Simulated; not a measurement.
# Monolayer T-CdI2: surface electronic structure

Aim: the bands that angle-resolved photoemission would see on monolayer T-CdI2, and the vacuum level.

Method: DFT, PBEsol, plane-wave PAW, default files, scalar-relativistic, in the first sound run; inputs show where later runs differ.

This is a report of a sequence of runs, with most program output left out.

### Step 1. The structure

The structure is trigonal, space group P-3m1 (No. 164). Conventional cell: a = 4.289 Å, b = 4.289 Å, c = 21.847 Å, α = 90.00°, β = 90.00°, γ = 120.00°. Nearest to I lie 3 Cd at 3.01 Å. I has 3 Cd at 3.01 Å nearest. Nearest to I lie 3 Cd at 3.02 Å. Nearest to Cd lie 6 I at 3.02 Å. Nearest to Cd lie 6 I at 3.01 Å. Farther neighbours and most contacts between anions are not listed.

### Step 2. The crystal that the slab is cut from

The crystal itself, as given and without relaxation, is the reference for what the surface changes.

input.yaml

```yaml
crystal:
  lattice:
    - [4.2887031757, 0.0, 0.0]
    - [-2.1443515879, 3.7141258995, 0.0]
    - [0.0, 0.0, 21.84684629]
  atoms:
    - { symbol: I, position: [0.0, 0.0, 0.74560468] }
    - { symbol: I, position: [0.0, 0.0, 0.25439532] }
    - { symbol: I, position: [0.6666666667, 0.3333333333, 0.58830426] }
    - { symbol: I, position: [0.6666666667, 0.3333333333, 0.9211332] }
    - { symbol: I, position: [0.3333333333, 0.6666666667, 0.41169574] }
    - { symbol: I, position: [0.3333333333, 0.6666666667, 0.0788668] }
    - { symbol: Cd, position: [0.0, 0.0, 0.0] }
    - { symbol: Cd, position: [0.3333333333, 0.6666666667, 0.66687976] }
    - { symbol: Cd, position: [0.6666666667, 0.3333333333, 0.33312024] }
kpoints:
  mp_grid: { grid: [6, 6, 2] }
scf:
  occupations: { method: fermi_dirac, width: 0.02 }
  n_extra_bands: 12
hamiltonian:
  xc: pbesol
  pseudopotentials: { kind: paw }
output:
  forces: true
  stress: true
  efg: { contact_densities: true }
  dos:
    projected: true
    de: 0.05
    e_range: [-30, 12]
    nscf_kmesh: { grid: [12, 12, 2] }
```

Run with:

```bash
$ dft run input.yaml --threads 2 --pin off --max-ram 4096MiB --backend cpu --events-out ev --progress --plain --runs-dir out
```

It took 61 s on 2 threads of Intel Xeon Platinum 8375C at 2.90GHz (Ice Lake), shared host; peak memory 1.1 GiB.

Numbers from this step:

```
free energy                                    : -69150.9063 eV
Fermi energy                                   : 6.213 eV
symmetry operations                            : 12
pressure                                       : -1.281 GPa
gap on the k-mesh                              : 2.240 eV
zero of energy                                 : valence-band maximum
share of occupied states in no projected shell : 0.0094 of the occupied states in the window
```

This run's widths, added to any smearing of the DOS itself: Gaussian 0.6 eV, Lorentzian 0.2 eV plus 0.03 an eV of depth. Table of intensity by binding energy, zero at the valence-band maximum; values in % of the maximum within 13 eV:

```csv
binding energy (eV),21.2 eV,150 eV,250 eV,1486.7 eV,9251.7 eV
-1,2.81,0.817,0.371,0.586,2.00
0,56.2,13.7,5.25,9.47,36.6
1,75.1,18.2,6.73,12.4,49.3
2,50.9,12.5,4.65,8.53,33.9
3,24.9,7.94,3.00,5.07,21.3
4,12.3,5.24,2.25,3.36,13.1
5,1.34,1.99,1.66,1.79,2.43
6,0.609,5.41,5.21,5.28,4.30
7,-,72.5,72.4,72.5,49.2
8,-,22.5,22.3,22.4,15.9
9,-,3.48,3.00,3.10,4.03
10,-,3.09,1.68,1.95,7.12
11,-,20.3,6.56,9.10,62.7
12,-,13.6,4.30,6.02,42.3
13,-,1.87,0.726,0.940,5.34
```

Maxima picked by a test of local sharpness, so broad peaks and shoulders can be missing; peaks within 0.45 eV of a curve's cut are left out. Valence peaks, by row:

```csv
photon energy (eV),binding energy (eV),height (% of the maximum within 13 eV),main shell,its share (%)
21.2,3.458,27.99,I 5p,99
21.2,0.4578,100,I 5p,99.01
150,11.41,31.9,I 5s,94.83
150,7.308,100,Cd 4d,98.22
150,3.508,10.79,I 5p,59.13
150,0.4578,24.25,I 5p,94.44
250,11.41,9.978,I 5s,86.34
250,7.308,100,Cd 4d,99.45
250,0.4578,9.178,I 5p,86.44
1487,11.41,14.03,I 5s,89.82
1487,7.308,100,Cd 4d,99.06
1487,3.508,6.503,I 5p,66.03
1487,0.4578,16.68,I 5p,92.4
9252,11.41,100,I 5s,98.01
9252,7.308,67.46,Cd 4d,91.98
9252,3.458,29.13,I 5p,61.43
9252,0.4578,65.15,I 5p,98.11
```

The spectra weight each projected shell by its atomic cross section (Dirac–Hartree–Slater) and angular factor, for unpolarised light with the analyser at 60° from the beam. Broadening, on top of any smearing of the DOS itself: a Gaussian of 0.6 eV and a Lorentzian of 0.2 eV plus 0.03 times the binding energy (full widths), Fermi edge at 300 K. Curves are cut 10 eV under the photon energy, above any shell that the free atom's threshold puts out of reach, or at the lower edge of the window: 6.2 eV at 21.2 eV, 13.5 eV at 150 eV, 13.5 eV at 250 eV, 13.5 eV at 1486.7 eV and 13.5 eV at 9251.7 eV. Dipole terms alone, which is rough above 3 keV; no background, satellites or final-state effects.

Share of each shell in the spectrum's area (%), by photon energy:

```csv
shell,21.2 eV,150 eV,250 eV,1486.7 eV,9251.7 eV
I 5s,0.0,19.5,8.1,10.2,36.3
I 5p,99.2,26.1,13.2,22.1,41.7
Cd 5s,0.0,1.7,0.7,0.8,2.8
Cd 4d,0.6,52.6,77.9,66.8,19.1
```

### Step 3. Relaxing the atoms

System of this step: CdI2. The cell holds 3 atoms: 2 I and 1 Cd. Cell: a = 4.289 Å, b = 4.289 Å, c = 18.437 Å, α = 90.0°, β = 90.0°, γ = 120.0°. It derives from CdI2. How the cell was made: sheets cut from a layered crystal; 1 sheet. Regions: L1, 1 atom (1 I); L2, 1 atom (1 Cd); L3, 1 atom (1 I). Vacuum lies along c.

The cut or typed positions aren't at rest, and spectra shift with geometry, so the relaxation comes first. A dispersion term is on.

input.yaml

```yaml
crystal:
  lattice:
    - [4.288703176, 0.0, 0.0]
    - [-2.144351588, 3.714125899, 0.0]
    - [0.0, 0.0, 18.4365180971]
  atoms:
    - { symbol: I, position: [0.333333333, 0.666666667, 0.593198674] }
    - { symbol: Cd, position: [0.666666667, 0.333333333, 0.50008853] }
    - { symbol: I, position: [0.0, 0.0, 0.406801326] }
kpoints:
  mp_grid: { grid: [6, 6, 1] }
scf:
  occupations: { method: fermi_dirac, width: 0.02 }
  n_extra_bands: 8
hamiltonian:
  xc: pbesol
  pseudopotentials: { kind: paw }
  dispersion: d3bj
output:
  forces: true
  write_potential: true
  volumetric_format: []
relax:
  f_tol: 0.03
  max_steps: 45
```

The job ended after 23 s (2 threads; peak memory 0.56 GiB).

Step by step:

```csv
step,energy less that of the first step (eV),largest force component (eV/Å)
1,0.0000,0.2702
2,-0.0087,0.1821
3,-0.0150,0.0147
4,-0.0150,0.0149
```

The run keeps the 6 symmetry operations that it works with, so distortions that break them were not tested.

The atoms that moved most (Å):

```csv
atom,dx,dy,dz,length
I3,0.000,0.000,0.053,0.053
I1,0.000,0.000,-0.052,0.052
```

The relaxed structure:

```cif
data_structure
_symmetry_space_group_name_H-M 'P 1'
_symmetry_Int_Tables_number 1
_cell_length_a 4.2887
_cell_length_b 4.2887
_cell_length_c 18.4365
_cell_angle_alpha 90.000
_cell_angle_beta 90.000
_cell_angle_gamma 120.000
_cell_volume 293.67
loop_
_atom_site_label
_atom_site_type_symbol
_atom_site_fract_x
_atom_site_fract_y
_atom_site_fract_z
_atom_site_occupancy
I1 I 0.33333 0.66667 0.59037 1
Cd2 Cd 0.66667 0.33333 0.50004 1
I3 I 0.00000 0.00000 0.40968 1
```

Numbers from this step:

| Quantity | Value |
| --- | --- |
| free energy | -23050.9030 eV |
| Fermi energy | -0.6108 eV |
| symmetry operations | 6 |
| gap on the k-mesh | 2.541 eV |
| ionisation potential, upper face | 6.416 eV |
| upper vacuum level less the lowest empty level (Kohn–Sham affinity) | 3.874 eV |
| ionisation potential, lower face | 6.416 eV |

The relaxation ends 5.0 meV an atom lower, with a largest force component of 0.015 eV/Å.

(Continued in part 2 of 3.)

[Logs are printed without paths, hosts, clocks, repeated set-up lines and the standing remarks that a program may print on its own settings, such as how far it seeks lower states.]

[Hosts, paths, dates, database ids (printed as entryN), source tags and the programs' standing remarks are cut or masked in the printed files.]

[Maps of the electrostatic potential energy from the program leave out the sawtooth potential of an applied field or a dipole correction, so their vacuum need not be flat; work functions include it.]
